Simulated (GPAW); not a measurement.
# Core-hole calculation of the Se K edge in SnSe (Fm-3m), part 2 of 2

How does the Se K edge of SnSe (Fm-3m) move when the bonds are compressed or stretched?

GPAW 26.7.0; X-ray absorption from dipole matrix elements to empty bands, plane-wave PAW LDA.

So far. Step 8 (Spectrum with FCH, Se atom 2): The scaled spectrum changes by 3 % r.m.s. The highest intensity below 24 eV stays at 2.8 eV. Step 10 (Spectrum with FCH, Se atom 2): Against the first run the r.m.s. difference is 3 %. The highest intensity below 24 eV goes from 2.8 eV (2.52) to 2.6 eV (2.51).

## (12) Spectrum with FCH, Se atom 2

Changed against the first core-hole run: volume scale from 1 to 1.06.

xas.py reads:

```python
import numpy as np
from ase import Atoms
from ase.parallel import parprint, paropen
from gpaw import GPAW, PW, FermiDirac, Mixer, MixerDif, setup_paths
from gpaw.test import gen
setup_paths.insert(0, '.')
gen('Se', name='fch1s', xcname='LDA', corehole=(1, 0, 1), write_xml=True)
from gpaw.mpi import world
world.barrier()

atoms = Atoms('Sn4Se4',
    cell=[[0, -6.13806919, 0],
     [-6.13806919, 0, 0],
     [0, 0, -6.13806919]],
    scaled_positions=[[0, 0, 0],
     [0.5, 0, 0.5],
     [0, 0.5, 0.5],
     [0.5, 0.5, 0],
     [0.5, 0.5, 0.5],
     [0, 0.5, 0],
     [0.5, 0, 0],
     [0, 0, 0.5]],
    pbc=True)
atoms.calc = calc = GPAW(legacy_gpaw=True, mode=PW(430, force_complex_dtype=True), xc='LDA', setups={4: 'fch1s'},
    kpts={'size': (3, 3, 3), 'gamma': True}, occupations=FermiDirac(0.02),
    charge=0, mixer=Mixer(0.1, 5, 50), maxiter=150,
    convergence={'density': 0.0001, 'eigenstates': 1e-6}, txt='scf.txt')
energy = atoms.get_potential_energy() + calc.get_reference_energy()
ef = calc.get_fermi_level()
out = dict(energy=energy, fermi=ef, forces=atoms.get_forces().tolist())
parprint(f'all-electron energy {energy:.4f} eV, Fermi level {ef:.4f} eV')
ev = np.array([[calc.get_eigenvalues(k, s) for k in range(len(calc.get_ibz_k_points()))] for s in range(calc.get_number_of_spins())])
out['homo'], out['lumo'], out['counts'] = ev[ev < ef].max(), ev[ev > ef].min(), sorted(set((ev < ef).sum((0, 2)).tolist()))
out['filled'] = (ev[:, 0] < ef).sum(1).tolist()

from ase.units import Ha
from gpaw.xas import dipole_matrix_elements
nb = int(calc.get_number_of_electrons() / 2) + 140
top, nb = nb, nb + 8 + nb // 12
nscf = calc.fixed_density(kpts={'size': (4, 4, 4), 'gamma': True}, nbands=nb,
    convergence={'bands': top, 'eigenstates': 5e-3}, maxiter=60, txt='nscf.txt')
cell = atoms.cell.array
ops = [cell.T @ U.T @ np.linalg.inv(cell.T) for U in nscf.wfs.kd.symmetry.op_scc]
filled = [40]  # bands filled in the ground state, by spin
E = np.arange(-6, 34, 0.1)
fwhm = np.interp(E, [4, 25], [2.33, 3.5])
Y, X, zero, highest = 0, 0, 1e9, 1e9
for spin in range(nscf.get_number_of_spins()):
    wfs = nscf.wfs
    mine = wfs.bd.get_slice()  # this rank's bands
    A = dipole_matrix_elements(wfs.setups[4])
    eps = np.zeros((wfs.kd.nibzkpts, nb))
    d = np.zeros((3, A.shape[1], wfs.kd.nibzkpts, nb), complex)
    for kpt in wfs.kpt_u:
        if kpt.s == spin and 4 in kpt.P_ani:
            eps[kpt.k, mine] = kpt.eps_n * Ha
            d[:, :, kpt.k, mine] = (kpt.weight * wfs.nspins / 2) ** 0.5 * np.inner(A, kpt.P_ani[4])
    world.sum(eps)
    world.sum(d)
    T = np.einsum('amkn,bmkn->abkn', d, d.conj()).real
    T = sum(np.einsum('ai,ijkn,bj->abkn', R, T, R) for R in ops) / len(ops)
    empty = np.ones_like(eps, bool) & (np.arange(nb) >= filled[spin])
    zero, highest = min(zero, eps[empty].min()), min(highest, eps[:, top - 1].min())
    lines = [(eps, T, empty)] if spin == 0 else lines + [(eps, T, empty)]
for eps, T, empty in lines:
    f = np.einsum('aakn->akn', T).reshape(3, -1)
    x = eps.ravel() - zero
    w = np.interp(x, E, fwhm) / 2.35482
    g = np.exp(-0.5 * ((E[:, None] - x) / w) ** 2) / (w * (2 * np.pi) ** 0.5)
    Y = Y + (f * empty.ravel()) @ g.T
    X = X + (f * ~empty.ravel()) @ g.T
out.update(E=E.round(2).tolist(), xas=Y.tolist(), xes=X.tolist(), zero=zero, valid=highest - zero, nk=len(eps), nb=nb)
for i in range(0, len(E), 10):
    parprint(f'{E[i]:7.2f}', *(f'{v:10.3e}' for v in Y[:, i]))
import json
with paropen('out.json', 'w') as f:
    json.dump(out, f)
```

Run with:

```
> OMP_NUM_THREADS=1 mpirun -n 4 gpaw python xas.py
```

The job ended after 60 s (4 MPI ranks of Arm Neoverse V1, shared host; peak memory 0.3 GiB; 4 min of CPU time).

```
E (eV)  first run  this run
  -2.0       0.01      0.01
  -1.0       0.08      0.08
   0.0       0.40      0.39
   1.0       1.17      1.19
   2.0       2.18      2.22
   3.0       2.47      2.41
   4.0       1.62      1.43
   5.0       0.67      0.51
   6.0       0.26      0.21
   7.0       0.23      0.23
   8.0       0.30      0.34
   9.0       0.47      0.53
  10.0       0.72      0.79
  11.0       0.91      0.95
  12.0       0.97      0.98
  13.0       0.95      0.94
  14.0       0.89      0.89
  15.0       0.88      0.92
  16.0       0.96      1.02
  17.0       1.07      1.13
  18.0       1.17      1.20
  19.0       1.21      1.22
  20.0       1.22      1.21
  21.0       1.19      1.11
  22.0       1.07      0.99
  23.0       0.95      0.94
  24.0       0.92      0.95
  25.0       0.94      0.94
  26.0       0.95      0.93
  27.0       0.96      0.93
  28.0       0.95      0.89
  29.0       0.89      0.83
  30.0       0.82      0.81
  31.0       0.81      0.80
```

Against the first run the r.m.s. difference is 6 %. The highest intensity below 24 eV goes from 2.8 eV (2.52) to 2.6 eV (2.50).

The photon energy of the zero moves by -0.20 eV.

## (13) The volumes side by side

```
volume  nearest distance (Å)  shift of the zero (eV)  maximum 1 (eV above own zero)  maximum 2 (eV above own zero)  maximum 3 (eV above own zero)
  0.94                 2.949                   +0.22                            2.8                           12.6                           21.0
  0.97                 2.980                   +0.11                            2.8                           12.4                           20.6
     1                 3.010                   +0.00                            2.8                           12.2                           20.2
  1.03                 3.040                   -0.10                            2.6                           12.0                           19.8
  1.06                 3.069                   -0.20                            2.6                           11.8                           19.4
```

The curves, each shifted by its zero's change so that they share one photon-energy axis, counted from the zero at V × 1:

```
E (eV)  V × 0.94  V × 0.97  V × 1  V × 1.03  V × 1.06
  -2.0      0.01      0.01   0.01      0.01      0.01
  -1.0      0.06      0.07   0.08      0.10      0.11
   0.0      0.30      0.35   0.40      0.45      0.51
   1.0      0.95      1.06   1.17      1.29      1.40
   2.0      1.94      2.06   2.18      2.28      2.36
   3.0      2.52      2.51   2.47      2.39      2.28
   4.0      2.02      1.83   1.62      1.41      1.20
   5.0      1.05      0.85   0.67      0.53      0.41
   6.0      0.42      0.33   0.26      0.23      0.20
   7.0      0.25      0.23   0.23      0.23      0.25
   8.0      0.27      0.28   0.30      0.33      0.37
   9.0      0.38      0.42   0.47      0.53      0.58
  10.0      0.59      0.65   0.72      0.78      0.83
  11.0      0.81      0.87   0.91      0.94      0.97
  12.0      0.94      0.96   0.97      0.98      0.98
  13.0      0.96      0.96   0.95      0.94      0.92
  14.0      0.92      0.91   0.89      0.88      0.89
  15.0      0.87      0.87   0.88      0.91      0.94
  16.0      0.88      0.92   0.96      1.00      1.05
  17.0      0.96      1.02   1.07      1.11      1.15
  18.0      1.08      1.13   1.17      1.19      1.20
  19.0      1.18      1.20   1.21      1.22      1.22
  20.0      1.21      1.22   1.22      1.22      1.20
  21.0      1.23      1.22   1.19      1.14      1.09
  22.0      1.19      1.14   1.07      1.01      0.97
  23.0      1.06      0.99   0.95      0.93      0.94
  24.0      0.94      0.92   0.92      0.94      0.95
  25.0      0.90      0.92   0.94      0.94      0.94
  26.0      0.92      0.94   0.95      0.94      0.93
  27.0      0.95      0.96   0.96      0.95      0.93
  28.0      0.99      0.98   0.95      0.91      0.88
  29.0      0.98      0.94   0.89      0.85      0.83
  30.0      0.91      0.86   0.82      0.81      0.81
  31.0      0.83      0.81   0.81      0.81      0.80
```

## (14) Results

```json
{"absorber and edge": "Se K, atom 2 of the ground-state input (counted from 1)", "surroundings": "6 Sn at 3.01 Å (octahedral, site symmetry m-3m)", "highest intensity below 24 eV": "2.8 eV above the zero, height 2.52"}
```

From V × 0.94 to V × 1.06 the nearest distance grows by 0.120 Å and the zero moves by -0.42 eV. Above their own zero, the maxima move from 2.8 to 2.6 eV, from 12.6 to 11.8 eV and from 21.0 to 19.4 eV. The one highest in energy moves most, in the direction that the rule ΔE·R² ≈ constant for scattering resonances gives. The Se K edge of atom 2, with 6 Sn at 3.01 Å (octahedral, site symmetry m-3m), has its highest intensity of the first 24 eV at 2.8 eV above the zero, 2.5 times the mean level of the first 20 eV (Gaussian full width 2.33 eV up to 4 eV, rising linearly to 3.5 eV at 25 eV). The script folds with a Gaussian, whereas the core hole's own line is a Lorentzian, so the onset is too steep and the first peak too high. The gap reads 0.73 to 1.67 eV on different meshes, so it is partly a figure of the sampling, and the zero with it. The holes are only 6.0 Å apart, so the shape is probably not converged with cell size; no larger cell was run here. Lifetime broadening is put in by hand, and intensities beyond about 20 eV depend on it and on the partial waves. The structure is a published determination, not relaxed.

[Logs are printed without paths, hosts, clocks, repeated set-up lines and the standing remarks that a program may print on its own settings, such as how far it seeks lower states.]

[Hosts, paths, dates, database ids (printed as entryN), source tags and the programs' standing remarks are cut or masked in the printed files.]

[Lists of maxima count a maximum above −3 eV only where it reaches 4 % of the highest in the window and stands out from its surroundings by 2 % of it (1.5 % where it reaches 55 %); shoulders and weaker maxima are passed over, and of the rest the first, up to two pre-edge ones and the few strongest are named.]
